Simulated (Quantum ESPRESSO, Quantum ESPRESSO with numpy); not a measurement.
# MgO: deformation potentials from strained cells, part 2 of 2

What does a small strain do to the gap and valleys of MgO? The cell was relaxed beforehand at this level; its volume lies 0.7 % over that of the starting entry.

Quantum ESPRESSO 7.5; DFT PBEsol, scalar-relativistic, plane waves, PseudoDojo norm-conserving pseudopotentials.

So far. Step 6 (Ground state of the strained cell: uniform, -1 %): The run ends at a pressure of 4.19 GPa. Step 12 (Ground state of the strained cell: along z, +1 %): The run ends at a pressure of -1.29 GPa.

## 14. Ground state of the strained cell: along z, -1 %

The same strain reversed: the difference of the two runs gives the linear term.

The cell differs from the one that the last finished run ended in (c 4.236 → 4.152 Å).

scf.in reads:

```
&CONTROL
  calculation = 'scf'
  prefix      = 'x'
  outdir      = './tmp'
  pseudo_dir  = './pseudo'
  tprnfor     = .true.
  tstress     = .true.
/
&SYSTEM
  ibrav       = 0
  nat         = 4
  ntyp        = 2
  ecutwfc     = 84.0
  occupations = 'fixed'
  nbnd        = 18
/
&ELECTRONS
  conv_thr         = 1.0d-10
  mixing_beta      = 0.7
  electron_maxstep = 100
/
ATOMIC_SPECIES
 Mg     24.3050  Mg.upf
 O      15.9990  O.upf
CELL_PARAMETERS angstrom
     3.492436128    0.000000000    0.000000000
    -1.746218064    3.024538408    0.000000000
     0.000000000    0.000000000    4.152250900
ATOMIC_POSITIONS crystal
 Mg     0.666666667   0.333333333   0.750000000
 Mg     0.333333333   0.666666667   0.250000000
 O      0.666666667   0.333333333   0.250000000
 O      0.333333333   0.666666667   0.750000000
K_POINTS automatic
 6 6 4 0 0 0
```

Command:

```console
> OMP_NUM_THREADS=1 mpirun -n 4 pw.x -nk 4 -in scf.in > scf.out
```

Wall time 7.6 s (4 MPI ranks of Arm Neoverse V1, shared host); peak memory 0.25 GiB; 30 s of CPU time.

The run ends at a pressure of 1.44 GPa.

## 15. Strained cell: along z, -1 %

bands.in reads:

```
&CONTROL
  verbosity = 'high'
  calculation = 'bands'
  prefix      = 'x'
  outdir      = './tmp'
  pseudo_dir  = './pseudo'
/
&SYSTEM
  nbnd = 23
  ibrav       = 0
  nat         = 4
  ntyp        = 2
  ecutwfc     = 84.0
  occupations = 'fixed'
/
&ELECTRONS
  diago_full_acc = .true.
  diago_thr_init = 1.0d-9
  conv_thr         = 1.0d-10
  mixing_beta      = 0.7
  electron_maxstep = 100
/
ATOMIC_SPECIES
 Mg     24.3050  Mg.upf
 O      15.9990  O.upf
CELL_PARAMETERS angstrom
     3.492436128    0.000000000    0.000000000
    -1.746218064    3.024538408    0.000000000
     0.000000000    0.000000000    4.152250900
ATOMIC_POSITIONS crystal
 Mg     0.666666667   0.333333333   0.750000000
 Mg     0.333333333   0.666666667   0.250000000
 O      0.666666667   0.333333333   0.250000000
 O      0.333333333   0.666666667   0.750000000
K_POINTS crystal
 2
   0.000000000  0.000000000  0.000000000 1
   0.000000000  0.000000000  0.000000000 1
```

Command:

```console
> OMP_NUM_THREADS=1 mpirun -n 4 pw.x -nk 4 -in bands.in > bands.out
```

Wall time 1.4 s (4 MPI ranks); peak memory 0.25 GiB; 5.1 s of CPU time.

From the highest filled level of the list; bands 1 to 16 are filled. Levels at the listed points:

```
k1  k2  k3  band 14 (eV)  band 15 (eV)  band 16 (eV)  band 17 (eV)  band 18 (eV)  band 19 (eV)
 0   0   0       -0.7827       -0.7827             0         3.368         9.474         12.21
 0   0   0       -0.7827       -0.7827             0         3.368         9.474         12.21
```

## 16. Deformation potentials

Levels of different cells share no zero. Differences between bands need none; single edges are taken against the potential at the nuclei and a deep semicore band.

This step: DFT PBEsol, scalar-relativistic, plane waves, PseudoDojo norm-conserving pseudopotentials (Quantum ESPRESSO with numpy post-processing).

Numbers from this step:

```
modulus for uniform scaling (Voigt)     : 130.9 GPa
conduction volume potential             : -1.589 eV, from the deepest semicore band
valence volume potential                : 3.47 eV, from the deepest semicore band
longitudinal constants                  : 182.2, 182.2, 259.1 GPa, along x, y and z of the run's Cartesian frame, ions relaxed
effective acoustic potentials           : 1.51, 4.13 eV, electrons and holes, as the scattering model takes them: the volume part, with a shear part where a uniaxial potential or b and d were obtained; below cubic symmetry the r.m.s. over the strain directions that were run, each counted once
bulk modulus                            : 130.6 GPa
volume deformation potential of the gap : -5.059 eV, dE_gap/dlnV
pressure coefficient of the gap         : 38.3 meV/GPa
```

Central differences at +-0.01; hydro per unit volume strain; mean over a degenerate set; potential at the nuclei: smooth potential under a Gaussian of 0.2 Å, mean over atoms; neither reference gives absolute potentials. Deformation, by row:

```
strain        band  point  kx (Å⁻¹)  ky (Å⁻¹)  kz (Å⁻¹)  dE/d(strain), from the electrostatic potential at the nuclei (eV)  the same from the deepest semicore band (eV)  lowest branch less the mean (eV)  highest branch less the mean (eV)
 hydro  conduction      Γ         0         0         0                                                             -3.013                                        -1.589                                 -                                  -
 hydro     valence      Γ         0         0         0                                                              2.046                                          3.47                                 -                                  -
    xx  conduction      Γ         0         0         0                                                             -3.309                                        -1.847                                 -                                  -
    xx     valence      Γ         0         0         0                                                              1.127                                         2.589                                 -                                  -
    zz  conduction      Γ         0         0         0                                                             -2.417                                        -1.067                                 -                                  -
    zz     valence      Γ         0         0         0                                                              3.885                                         5.235                                 -                                  -
```

One per cent more volume, by uniform scaling, moves the gap of 3.31 eV by -51 meV.

## 17. Results

```yaml
modulus_for_uniform_scaling_voigt: 130.9 GPa
conduction_volume_potential: -1.589 eV, from the deepest semicore band
valence_volume_potential: 3.47 eV, from the deepest semicore band
longitudinal_constants: 182.2, 182.2, 259.1 GPa, along x, y and z of the run's Cartesian frame, ions relaxed
effective_acoustic_potentials: 1.51, 4.13 eV, electrons and holes, as the scattering model takes them: the volume part, with a shear part where a uniaxial potential or b and d were obtained; below cubic symmetry the r.m.s. over the strain directions that were run, each counted once
bulk_modulus: 130.6 GPa
volume_deformation_potential_of_the_gap: -5.059 eV, dE_gap/dlnV
pressure_coefficient_of_the_gap: 38.3 meV/GPa
```

What this shows: The gap changes by -5.06 eV per unit of uniform volume strain, and by 38 meV per GPa of hydrostatic pressure. Uniform shrinking of the cell opens the gap. Differences between bands need no reference. Shifts of a single edge depend on the reference, and neither one used here is absolute.

[Launcher and loader lines and one remark on files are left out of these logs.]

[Logs are printed without paths, hosts, clocks, repeated set-up lines and the standing remarks that a program may print on its own settings, such as how far it seeks lower states.]

[Hosts, paths, dates, database ids (printed as entryN), source tags and the programs' standing remarks are cut or masked in the printed files.]
